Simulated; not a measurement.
# Mg_i (10-fold void) in LiMgVO4 (Cmcm), charge 0

Aim: the structure, spin and electronic states of Mg_i (10-fold void) in LiMgVO4 (Cmcm) with charge 0. The model is a cell of 56 host atoms with 1 Mg put in.

Calculated with an electronic-structure code; plane-wave PAW DFT, PBEsol; relaxation and single points of a defect supercell.

## 1. Starting point

The cell holds 57 atoms: 8 Li, 9 Mg, 8 V and 32 O. Its edges and angles: a = 10.594 Å, b = 8.385 Å, c = 10.248 Å, α = 68.5°, β = 47.4°, γ = 64.1°. It derives from LiMgVO4 (space group Cmcm). Nearest the centre at fractional (0.512, 0.488, 0.488): Mg57 at 0.00 Å, V18 at 2.00 Å, V23 at 2.00 Å, O45 at 2.00 Å, O31 at 2.00 Å, Li2 at 2.09 Å, Li7 at 2.09 Å, O52 at 2.18 Å.

Screening for the image-charge correction: ε∞ = (3.63, 3.69, 3.60), ε0 = (12.15, 8.58, 7.38), from a response run on this crystal (DFPT, PBEsol) at that run's own cell.

The cell's shortest repeat is 8.4 Å.

The total moment is held at 2 μB.

## 2. Relaxing the atoms, PBEsol

Each atom starts 0.05 Å or so off its site in a random direction: a symmetric start keeps its symmetry, and would miss off-centre moves and Jahn–Teller distortions. Forces are taken at one point at (¼, ¼, ¼). The moment is locked at 2 μB to get this spin state; other moments, where tried, are runs of their own.

A first try with fixed occupations did not converge (354 cycles in all, 9.7 min). This run has a Fermi–Dirac width of 0.01 eV.

File q0_M2.relax_smeared/input.yaml:

```yaml
crystal:
  lattice:
    - [0.0, 8.5717248, 6.22503206]
    - [5.61714234, 0.0, 6.22503206]
    - [5.61714234, 8.5717248, 0.0]
  atoms:
    - { symbol: Li, position: [0.4561773, 0.2938227, 0.2061773] }
    - { symbol: Li, position: [0.4561773, 0.2938227, 0.7061773] }
    - { symbol: Li, position: [0.9561773, 0.7938227, 0.2061773] }
    - { symbol: Li, position: [0.9561773, 0.7938227, 0.7061773] }
    - { symbol: Li, position: [0.0438227, 0.2061773, 0.2938227] }
    - { symbol: Li, position: [0.0438227, 0.2061773, 0.7938227] }
    - { symbol: Li, position: [0.5438227, 0.7061773, 0.2938227] }
    - { symbol: Li, position: [0.5438227, 0.7061773, 0.7938227] }
    - { symbol: Mg, position: [0.0, 0.5, 0.0] }
    - { symbol: Mg, position: [0.0, 0.5, 0.5] }
    - { symbol: Mg, position: [0.5, 0.0, 0.0] }
    - { symbol: Mg, position: [0.5, 0.0, 0.5] }
    - { symbol: Mg, position: [0.25, 0.75, 0.25] }
    - { symbol: Mg, position: [0.25, 0.75, 0.75] }
    - { symbol: Mg, position: [0.75, 0.25, 0.25] }
    - { symbol: Mg, position: [0.75, 0.25, 0.75] }
    - { symbol: V, position: [0.30234376, 0.44765624, 0.05234376] }
    - { symbol: V, position: [0.30234376, 0.44765624, 0.55234376] }
    - { symbol: V, position: [0.80234376, 0.94765624, 0.05234376] }
    - { symbol: V, position: [0.80234376, 0.94765624, 0.55234376] }
    - { symbol: V, position: [0.19765624, 0.05234376, 0.44765624] }
    - { symbol: V, position: [0.19765624, 0.05234376, 0.94765624] }
    - { symbol: V, position: [0.69765624, 0.55234376, 0.44765624] }
    - { symbol: V, position: [0.69765624, 0.55234376, 0.94765624] }
    - { symbol: O, position: [0.35567399, 0.61446977, 0.38553023] }
    - { symbol: O, position: [0.35567399, 0.61446977, 0.88553023] }
    - { symbol: O, position: [0.85567399, 0.11446977, 0.38553023] }
    - { symbol: O, position: [0.85567399, 0.11446977, 0.88553023] }
    - { symbol: O, position: [0.25754378, 0.99245622, 0.26235582] }
    - { symbol: O, position: [0.25754378, 0.99245622, 0.76235582] }
    - { symbol: O, position: [0.75754378, 0.49245622, 0.26235582] }
    - { symbol: O, position: [0.75754378, 0.49245622, 0.76235582] }
    - { symbol: O, position: [0.24245622, 0.50754378, 0.23764418] }
    - { symbol: O, position: [0.24245622, 0.50754378, 0.73764418] }
    - { symbol: O, position: [0.74245622, 0.00754378, 0.23764418] }
    - { symbol: O, position: [0.74245622, 0.00754378, 0.73764418] }
    - { symbol: O, position: [0.36446977, 0.10567399, 0.39432601] }
    - { symbol: O, position: [0.36446977, 0.10567399, 0.89432601] }
    - { symbol: O, position: [0.86446977, 0.60567399, 0.39432601] }
    - { symbol: O, position: [0.86446977, 0.60567399, 0.89432601] }
    - { symbol: O, position: [0.14432601, 0.88553023, 0.11446977] }
    - { symbol: O, position: [0.14432601, 0.88553023, 0.61446977] }
    - { symbol: O, position: [0.64432601, 0.38553023, 0.11446977] }
    - { symbol: O, position: [0.64432601, 0.38553023, 0.61446977] }
    - { symbol: O, position: [0.48764418, 0.26235582, 0.49245622] }
    - { symbol: O, position: [0.48764418, 0.26235582, 0.99245622] }
    - { symbol: O, position: [0.98764418, 0.76235582, 0.49245622] }
    - { symbol: O, position: [0.98764418, 0.76235582, 0.99245622] }
    - { symbol: O, position: [0.01235582, 0.23764418, 0.00754378] }
    - { symbol: O, position: [0.01235582, 0.23764418, 0.50754378] }
    - { symbol: O, position: [0.51235582, 0.73764418, 0.00754378] }
    - { symbol: O, position: [0.51235582, 0.73764418, 0.50754378] }
    - { symbol: O, position: [0.13553023, 0.39432601, 0.10567399] }
    - { symbol: O, position: [0.13553023, 0.39432601, 0.60567399] }
    - { symbol: O, position: [0.63553023, 0.89432601, 0.10567399] }
    - { symbol: O, position: [0.63553023, 0.89432601, 0.60567399] }
    - { symbol: Mg, position: [0.512065, 0.487935, 0.487935] }
  host:
    repeats: [1, 1, 1]
    atoms:
      - { symbol: Li, position: [0.4561773, 0.2938227, 0.2061773] }
      - { symbol: Li, position: [0.4561773, 0.2938227, 0.7061773] }
      # ... 54 more atoms of the perfect host
basis:
  ecutwfc: 420
  xc_grid: 2
hamiltonian:
  xc: pbesol
kpoints:
  mp_grid: { grid: [1, 1, 1], shift: [0.25, 0.25, 0.25] }
magnetization:
  spin_polarized: true
  initial_magnetization: 2
  spin_locking: { lock_magnetization: hard }
scf:
  occupations: { method: fermi_dirac, width: 0.01 }
  max_iter: 60
output:
  forces: true
  charged_corrections:
    epsilon: [3.63, 3.69, 3.6]
    static_epsilon: [12.15, 8.58, 7.38]
    defect_position: [0.512065, 0.487935, 0.487935]
relax:
  f_tol: 0.02
  max_steps: 80
  random_displacement: { amplitude: 0.05, seed: 1097 }
checkpoint:
  write: "../q0_M2.relax_smeared.run"
  compress: false
  write_wavefunctions: true
  write_every: 100000
```

Command:

```bash
dft run input.yaml --threads 4 --pin off --max-ram 7536MiB --backend cpu --events-out ev --progress --plain --runs-dir out
```

Numbers of over 12 decimals in the logs are rounded to 6 here.

Log:

```text
[... repeated set-up lines and file paths are left out, and long positions are rounded to six places ...]
Engine: dft, aarch64-unknown-linux-gnu
Pseudopotentials: kind: paw
Pseudopotential: Li, paw, valence charge 3, recommended cutoff 420 eV (normal), Li.paw
Pseudopotential: Mg, paw, valence charge 10, recommended cutoff 420 eV (normal), Mg.paw
Pseudopotential: V, paw, valence charge 13, recommended cutoff 420 eV (normal), V.paw
Pseudopotential: O, paw, valence charge 6, recommended cutoff 420 eV (normal), O.paw
Functional definition: PBEsol
  exchange = pbesol_x
  correlation = pbesol_c
Crystal: 57 atoms, lattice volume = 599.453 Å³
Basis set: ecut = 420 eV, 11639 PW (Γ), exchange–correlation on 144×120×144 points (8 copies of the dense FFT grid, shifted against one another)
Bands: 263, of which v1, the nominal top of the filled ones, is band 205 counted from 1 (204 counted from 0)
Symmetry: 1 space group operations
k-points: 1
Non-local potential: Li, projectors of the file, l = 0: 3, l = 1: 2, l = 2: 1
Non-local potential: Mg, projectors of the file, l = 0: 3, l = 1: 2, l = 2: 1
Non-local potential: V, projectors of the file, l = 0: 3, l = 1: 2, l = 2: 3, l = 3: 1
Non-local potential: O, projectors of the file, l = 0: 2, l = 1: 2, l = 2: 1
PAW form: soft (Blöchl's): semilocal exchange-correlation on the pseudo side does not see the compensation charge
PAW frozen core: Mg, regenerated for the run's functional, and the local potential with it (the file was generated under x = pbe(κ = 0.804, μ = 0.219515), c = pbe(β = 0.066725))
PAW frozen core: V, regenerated for the run's functional, and the local potential with it (the file was generated under x = pbe(κ = 0.804, μ = 0.219515), c = pbe(β = 0.066725))
PAW frozen core: O, regenerated for the run's functional, and the local potential with it (the file was generated under x = pbe(κ = 0.804, μ = 0.219515), c = pbe(β = 0.066725))
PAW one-centre angular grid: Li, 110 points (default); XC on 64 Gauss nodes
PAW one-centre angular grid: Mg, 110 points (default); XC on 64 Gauss nodes
PAW one-centre angular grid: V, 590 points (default); XC on 64 Gauss nodes
PAW one-centre angular grid: O, 110 points (default); XC on 64 Gauss nodes
Initial density: superposition of atomic densities (chi_scale 0.1, normalization cell, long waves kept (reshape's long-wave potential 0.37 eV rms))
Starting moments: Σ|m| = 2 μB on 57 of 57 sites
Initial wavefunctions: pseudopotential atomic-orbital guess
Functional: x = pbesol(κ = 0.804, μ = 0.123457), c = pbesol(β = 0.046)
SCF iter   1: F=—  HF=-59830.204246 eV  |F-HF|=—  |Δ(HF+E_count)|=         —  Δρ=4.08e-2 (↑4.08e-2 ↓3.82e-2)  dr2=4.48e1  dr2_m=4.34e-1  M=2.000 μB ∫|m|=2.043 μB  β_m=0.30  ethr=3.10e-3  ⟨swp⟩=5.0  Hψ=1884  notcnv=0  defer=36
preconditioner: auto → Resta (q_TF=auto, 2.561 Å⁻¹)  ε∞=5.4  [insulator: Δε(μ)=0.070 eV  Ē_g=11.591 eV  σ=0.010 eV  W_gap=0.94  n_scr=174 (ndim 8)  ℏωp=24.4 eV  f_vac=0.000  D(μ)=5.78/eV (n_scr^D=18)  ε∞_Penn≈5.4]
spin=Collinear: Resta preconditioning applied to the charge; magnetization (m = ρ↑ − ρ↓) channel mixes plain (no charge-response kernel on spin).
SCF iter   2: F=—  HF=-59864.457192 eV  |F-HF|=—  |Δ(HF+E_count)|=    3.43e1  Δρ=2.79e-2 (↑2.79e-2 ↓2.47e-2)  dr2=1.90e1  dr2_m=4.05e-1  M=2.000 μB ∫|m|=2.051 μB  β_m=0.55  ethr=3.10e-3  ⟨swp⟩=2.5  Hψ=928  notcnv=0  defer=102
SCF iter   3: F=—  HF=-59912.096345 eV  |F-HF|=—  |Δ(HF+E_count)|=    4.76e1  Δρ=9.89e-3 (↑9.89e-3 ↓9.77e-3)  dr2=2.15e0  dr2_m=8.64e-2  M=2.000 μB ∫|m|=2.048 μB  β_m=0.70  ethr=3.10e-3  ⟨swp⟩=2.5  Hψ=976  notcnv=0  defer=88
SCF iter   4: F=—  HF=-59914.460529 eV  |F-HF|=—  |Δ(HF+E_count)|=    2.36e0  Δρ=4.31e-3 (↑3.85e-3 ↓4.31e-3)  dr2=4.37e-1  dr2_m=9.54e-3  M=2.000 μB ∫|m|=2.108 μB  β_m=0.85  ethr=5.24e-4  ⟨swp⟩=3.0  Hψ=907  notcnv=0  defer=87
SCF iter   5: F=—  HF=-59914.554809 eV  |F-HF|=—  |Δ(HF+E_count)|=   9.43e-2  Δρ=2.12e-3 (↑2.12e-3 ↓1.27e-3)  dr2=7.73e-2  dr2_m=3.22e-3  M=2.000 μB ∫|m|=2.182 μB  β_m=0.84  ethr=1.07e-4  ⟨swp⟩=3.0  Hψ=937  notcnv=0  defer=87
SCF iter   6: F=—  HF=-59914.563581 eV  |F-HF|=—  |Δ(HF+E_count)|=         —  Δρ=1.57e-3 (↑1.57e-3 ↓6.08e-4)  dr2=2.94e-2  dr2_m=2.24e-3  M=2.000 μB ∫|m|=2.232 μB  β_m=0.84  ethr=1.89e-5  ⟨swp⟩=3.0  Hψ=991  notcnv=0  defer=87
Mixer restart at iter 6: flushing history
SCF iter   7: F=—  HF=-59914.571204 eV  |F-HF|=—  |Δ(HF+E_count)|=   7.62e-3  Δρ=2.23e-3 (↑2.23e-3 ↓3.83e-4)  dr2=3.98e-2  dr2_m=7.08e-3  M=2.000 μB ∫|m|=2.241 μB  β_m=0.60  ethr=7.16e-6  ⟨swp⟩=3.5  Hψ=949  notcnv=0  defer=87
SCF iter   8: F=—  HF=-59914.570026 eV  |F-HF|=—  |Δ(HF+E_count)|=   1.18e-3  Δρ=3.26e-4 (↑3.26e-4 ↓2.31e-4)  dr2=1.88e-3  dr2_m=1.26e-4  M=2.000 μB ∫|m|=2.242 μB  β_m=0.78  ethr=7.16e-6  ⟨swp⟩=3.0  Hψ=937  notcnv=0  defer=87
SCF iter   9: F=—  HF=-59914.570523 eV  |F-HF|=—  |Δ(HF+E_count)|=   4.98e-4  Δρ=1.61e-4 (↑1.61e-4 ↓7.99e-5)  dr2=2.50e-4  dr2_m=2.90e-5  M=2.000 μB ∫|m|=2.246 μB  β_m=0.80  ethr=4.59e-7  ⟨swp⟩=2.0  Hψ=920  notcnv=0  defer=87
SCF iter  10: F=—  HF=-59914.570570 eV  |F-HF|=—  |Δ(HF+E_count)|=   4.65e-5  Δρ=1.34e-4 (↑1.34e-4 ↓4.42e-5)  dr2=1.82e-4  dr2_m=2.28e-5  M=2.000 μB ∫|m|=2.247 μB  β_m=0.83  ethr=6.10e-8  ⟨swp⟩=2.0  Hψ=934  notcnv=0  defer=87
SCF iter  11: F=—  HF=-59914.570585 eV  |F-HF|=—  |Δ(HF+E_count)|=   1.55e-5  Δρ=8.88e-5 (↑8.88e-5 ↓2.45e-5)  dr2=5.51e-5  dr2_m=1.20e-5  M=2.000 μB ∫|m|=2.247 μB  β_m=0.73  ethr=4.43e-8  ⟨swp⟩=2.0  Hψ=888  notcnv=0  defer=87
SCF iter  12: F=—  HF=-59914.570584 eV  |F-HF|=—  |Δ(HF+E_count)|=   1.25e-6  Δρ=4.49e-5 (↑4.49e-5 ↓1.72e-5)  dr2=1.67e-5  dr2_m=2.95e-6  M=2.000 μB ∫|m|=2.247 μB  β_m=0.81  ethr=1.34e-8  ⟨swp⟩=2.5  Hψ=912  notcnv=0  defer=87
SCF iter  13: F=—  HF=-59914.570587 eV  |F-HF|=—  |Δ(HF+E_count)|=   2.39e-6  Δρ=2.13e-5 (↑2.13e-5 ↓4.76e-6)  dr2=3.13e-6  dr2_m=6.91e-7  M=2.000 μB ∫|m|=2.247 μB  β_m=0.91  ethr=4.07e-9  ⟨swp⟩=2.0  Hψ=818  notcnv=0  defer=87
SCF iter  14: F=—  HF=-59914.570587 eV  |F-HF|=—  |Δ(HF+E_count)|=   7.75e-8  Δρ=7.58e-6 (↑7.58e-6 ↓2.67e-6)  dr2=4.87e-7  dr2_m=6.43e-8  M=2.000 μB ∫|m|=2.247 μB  β_m=0.83  ethr=7.63e-10  ⟨swp⟩=2.0  Hψ=904  notcnv=0  defer=87
SCF iter  15: F=-59914.570586 eV  HF=-59914.570587 eV  |F-HF|=6.70e-7  |Δ(HF+E_count)|=   4.93e-8  Δρ=8.40e-6 (↑8.40e-6 ↓1.95e-6)  dr2=7.58e-7  dr2_m=7.88e-8  M=2.000 μB ∫|m|=2.247 μB  ethr=1.19e-10  ⟨swp⟩=1.0  Hψ=1453  notcnv=0
SCF 1 converged in 15 iterations: F = -59914.570586 eV  dr2 = 7.58e-7
[...]
relax step  32: F+E_penalty+E_count = -59922.43175740 eV  Δ(F+E_penalty+E_count) = -2.395e-2 eV  max|allowed force component| = 3.190e-1 eV/Å  Δτ_max = 0.1344 Å  (12 SCF iters, dr2 threshold 1.07e-5 eV, accepted)
relax step  33: F+E_penalty+E_count = -59922.44486934 eV  Δ(F+E_penalty+E_count) = -1.311e-2 eV  max|allowed force component| = 3.851e-1 eV/Å  Δτ_max = 0.1156 Å  (9 SCF iters, dr2 threshold 3.11e-5 eV, accepted)
relax step  34: F+E_penalty+E_count = -59922.42863118 eV  Δ(F+E_penalty+E_count) = +1.624e-2 eV  max|allowed force component| = 4.700e-1 eV/Å  Δτ_max = 0.0959 Å  (11 SCF iters, dr2 threshold 1.00e-4 eV, rejected (line search))
relax step  35: F+E_penalty+E_count = -59922.45641427 eV  Δ(F+E_penalty+E_count) = -1.154e-2 eV  max|allowed force component| = 5.566e-2 eV/Å  Δτ_max = 0.0480 Å  (13 SCF iters, accepted)
relax step  36: F+E_penalty+E_count = -59922.45824759 eV  Δ(F+E_penalty+E_count) = -1.833e-3 eV  max|allowed force component| = 3.606e-2 eV/Å  Δτ_max = 0.0145 Å  (10 SCF iters, accepted)
relax step  37: F+E_penalty+E_count = -59922.45688269 eV  Δ(F+E_penalty+E_count) = +1.365e-3 eV  max|allowed force component| = 1.648e-1 eV/Å  Δτ_max = 0.0209 Å  (13 SCF iters, rejected (line search))
SCF iter   1: F=—  HF=-59922.457598 eV  |F-HF|=—  |Δ(HF+E_count)|=         —  Δρ=1.09e-3 (↑1.09e-3 ↓5.41e-4)  dr2=6.42e-3  dr2_m=2.29e-3  M=2.000 μB ∫|m|=2.308 μB  β_m=0.65  ethr=1.76e-5  ⟨swp⟩=5.0  Hψ=1178  notcnv=0  defer=68
SCF iter   2: F=—  HF=-59922.457906 eV  |F-HF|=—  |Δ(HF+E_count)|=   3.08e-4  Δρ=3.10e-4 (↑3.10e-4 ↓2.20e-4)  dr2=6.95e-4  dr2_m=1.33e-4  M=2.000 μB ∫|m|=2.306 μB  β_m=0.52  ethr=1.57e-6  ⟨swp⟩=2.5  Hψ=1014  notcnv=0  defer=88
SCF iter   3: F=—  HF=-59922.458121 eV  |F-HF|=—  |Δ(HF+E_count)|=   2.15e-4  Δρ=1.57e-4 (↑1.57e-4 ↓9.44e-5)  dr2=1.82e-4  dr2_m=3.35e-5  M=2.000 μB ∫|m|=2.306 μB  β_m=0.76  ethr=1.70e-7  ⟨swp⟩=2.0  Hψ=931  notcnv=0  defer=88
SCF iter   4: F=—  HF=-59922.458395 eV  |F-HF|=—  |Δ(HF+E_count)|=   2.74e-4  Δρ=1.27e-4 (↑1.27e-4 ↓4.01e-5)  dr2=1.46e-4  dr2_m=2.41e-5  M=2.000 μB ∫|m|=2.307 μB  β_m=0.88  ethr=4.44e-8  ⟨swp⟩=2.0  Hψ=930  notcnv=0  defer=88
SCF iter   5: F=—  HF=-59922.458475 eV  |F-HF|=—  |Δ(HF+E_count)|=   8.06e-5  Δρ=2.76e-5 (↑2.76e-5 ↓2.66e-5)  dr2=1.26e-5  dr2_m=1.54e-6  M=2.000 μB ∫|m|=2.307 μB  β_m=0.94  ethr=3.56e-8  ⟨swp⟩=2.0  Hψ=921  notcnv=0  defer=88
SCF iter   6: F=—  HF=-59922.458476 eV  |F-HF|=—  |Δ(HF+E_count)|=   6.94e-7  Δρ=2.44e-5 (↑2.44e-5 ↓1.46e-5)  dr2=3.03e-6  dr2_m=9.59e-7  M=2.000 μB ∫|m|=2.307 μB  β_m=0.91  ethr=3.08e-9  ⟨swp⟩=2.0  Hψ=907  notcnv=0  defer=88
SCF iter   7: F=—  HF=-59922.458476 eV  |F-HF|=—  |Δ(HF+E_count)|=   1.39e-7  Δρ=5.18e-6 (↑5.18e-6 ↓3.04e-6)  dr2=3.41e-7  dr2_m=3.20e-8  M=2.000 μB ∫|m|=2.307 μB  β_m=0.96  ethr=7.38e-10  ⟨swp⟩=2.0  Hψ=907  notcnv=0  defer=88
SCF iter   8: F=—  HF=-59922.458476 eV  |F-HF|=—  |Δ(HF+E_count)|=   1.76e-8  Δρ=1.90e-6 (↑1.90e-6 ↓1.37e-6)  dr2=6.38e-8  dr2_m=2.27e-9  M=2.000 μB ∫|m|=2.307 μB  β_m=0.97  ethr=8.31e-11  ⟨swp⟩=2.0  Hψ=850  notcnv=0  defer=88
SCF iter   9: F=—  HF=-59922.458476 eV  |F-HF|=—  |Δ(HF+E_count)|=   3.85e-8  Δρ=1.08e-6 (↑1.08e-6 ↓5.08e-7)  dr2=1.70e-8  dr2_m=1.19e-9  M=2.000 μB ∫|m|=2.307 μB  β_m=0.98  ethr=1.56e-11  ⟨swp⟩=2.0  Hψ=904  notcnv=0  defer=88
SCF iter  10: F=-59922.458476 eV  HF=-59922.458476 eV  |F-HF|=2.61e-8  |Δ(HF+E_count)|=   1.35e-8  Δρ=1.50e-6 (↑1.50e-6 ↓4.97e-7)  dr2=2.92e-8  dr2_m=2.75e-9  M=2.000 μB ∫|m|=2.307 μB  ethr=4.15e-12  ⟨swp⟩=1.0  Hψ=1441  notcnv=0
SCF 38 converged in 10 iterations: F = -59922.458476 eV  dr2 = 2.92e-8
relax step  38: F+E_penalty+E_count = -59922.45847624 eV  Δ(F+E_penalty+E_count) = -2.287e-4 eV  max|allowed force component| = 1.557e-2 eV/Å  Δτ_max = 0.0061 Å  (10 SCF iters, accepted)
NSCF: frozen V_eff on 1 k-points
the band table was solved once a step of the walk had ended and its energy, with any forces and stress, was formed, with the checks that follow a solve (1966 applications of the Hamiltonian). They found nothing against the state; [...]
SCF converged after 10 iterations
Stability checked in part: among states of this total moment the steps that led to this state did not find it unstable. No probe was made; neither looks for a lower state of another moment (fixed_total_moment; see scf.lower_state_search)
Magnetization: 2.0000 μB (206.0000 up, 204.0000 down)
Absolute magnetization: 2.3152 μB (∫|ρ↑−ρ↓|, with the PAW one-centre terms)
Spin contamination: 0.0111 ħ² per cell (⟨S²⟩ above its minimum at these occupations)
Per-site moments (μB) at R_I (Å): [(-3.795535019719124e-5, 0.791468), (0.000518819, 0.788462), (0.000464495, 0.787118), [... 54 left out ...]
Free energy (F): -59922.458476 eV
Harris-Foulkes:  -59922.458476 eV  (|F-HF|=2.61e-8)
Internal energy: -59922.457038 eV  (E = F + TS)
E sigma→0 (E₀):  -59922.457757 eV
Entropy (-TS):   -0.001439 eV (-0.025 meV/atom)
Fermi energy:    9.012725 (↑ 9.012726, ↓ 7.366434) eV
--- Per-component energies (eV) ---
  E_band       = -6002.507127
  E_kinetic    = 9181.993632
  E_local      = -37296.378942  (includes V_loc(G=0)·N_el)
  E_nonlocal   = 1757.854599
  E_hartree    = 14076.030538
  E_xc         = -3724.721701
  E_vxc        = -4774.375037  (∫ρ·V_xc dr)
  E_paw        = -16236.125349  (= ΣΔE_a)
  E_vpaw       = -3023.738437  (= ΣTr[D̂ρ^β])
  E_aug_tail   = 0.080941  (compensation charges beyond the density's cutoff)
  E_ewald      = -27684.047163
  E_core_change = 2.856406  (= ΣΔE_core)
  E_smearing   = -0.001439  (= −TS)
  E_closure    = -0.000000  (closes the sum)
  Σ components = -59922.458476   (vs F -59922.458476, Δ=0.00e0)
--- Forces (eV/Å), atoms counted from 1 ---
  atom   1  Li     0.00053864    -0.00277609    -0.00189185
  atom   2  Li    -0.00158397    -0.00196665     0.00002428
  [... 4 atoms left out ...]
  atom   7  Li    -0.00365690    -0.00555297     0.00635351
  [... 10 atoms left out ...]
  atom  18  V     -0.01524021     0.00572702    -0.00316803
  [... 4 atoms left out ...]
  atom  23  V      0.00486796     0.00626834    -0.00764383
  [... 1 atom left out ...]
  atom  25  O     -0.00199258     0.00488620    -0.00267430
  [... 5 atoms left out ...]
  atom  31  O      0.00053647     0.00597880     0.00251084
  [... 2 atoms left out ...]
  atom  34  O     -0.00539342    -0.00530070     0.00357305
  [... 10 atoms left out ...]
  atom  45  O      0.00648777    -0.00668146    -0.00175968
  [... 6 atoms left out ...]
  atom  52  O     -0.00286660     0.00207351    -0.00306604
  [... 4 atoms left out ...]
  atom  57  Mg     0.00046269    -0.00904885    -0.00786490
  max |Σ_I F_I| component: 4.21e-5 eV/Å
--- Band table (eV) ---
  k-point 0 ↑: bands = ["-66.5908", "-66.5166", "-66.3840", "-66.3769", [... 255 left out ...] "15.8648", "16.0090", "16.1531", "16.2114"]
  k-point 0 ↓: bands = ["-66.5900", "-66.5147", "-66.3837", "-66.3757", [... 255 left out ...] "15.8975", "16.0365", "16.1830", "16.2440"]
--- Relaxed structure (38 steps of the walk, 36 accepted, 0 SCFs on fresh bases) ---
  F+E_penalty+E_count = -59922.45847624 eV   max|allowed force component| = 1.557e-2 eV/Å
  atoms:
    - { symbol: Li, position: [0.449921, 0.286364, 0.220777] }
    - { symbol: Li, position: [0.446318, 0.294342, 0.717991] }
    [... 4 atoms left out ...]
    - { symbol: Li, position: [0.539690, 0.899943, 0.322087] }
    [... 10 atoms left out ...]
    - { symbol: V, position: [0.301232, 0.449574, 0.555681] }
    [... 4 atoms left out ...]
    - { symbol: V, position: [0.692235, 0.551845, 0.452054] }
    [... 1 atom left out ...]
    - { symbol: O, position: [0.358612, 0.621306, 0.388607] }
    [... 5 atoms left out ...]
    - { symbol: O, position: [0.754375, 0.490097, 0.262887] }
    [... 2 atoms left out ...]
    - { symbol: O, position: [0.238615, 0.506078, 0.744192] }
    [... 10 atoms left out ...]
    - { symbol: O, position: [0.484957, 0.261552, 0.504333] }
    [... 6 atoms left out ...]
    - { symbol: O, position: [0.508307, 0.743487, 0.518724] }
    [... 4 atoms left out ...]
    - { symbol: Mg, position: [0.605389, 0.640118, 0.183454] }
```

It took 17 min on 4 threads of Arm Neoverse V1, shared host; peak memory 2 GiB; 62 min of CPU time.

[end of part 1 of 3]

[Logs are printed without paths, hosts, clocks, repeated set-up lines and the standing remarks that a program may print on its own settings, such as how far it seeks lower states.]

[Hosts, paths, dates, database ids (printed as entryN), source tags and the programs' standing remarks are cut or masked in the printed files.]

[A defect's name tells the site on which it was built; relaxed atoms can leave that site.]

[For some hosts the program warned that the k-mesh of the response run may be too coarse for force constants and the static dielectric constant; such warnings are not shown here.]
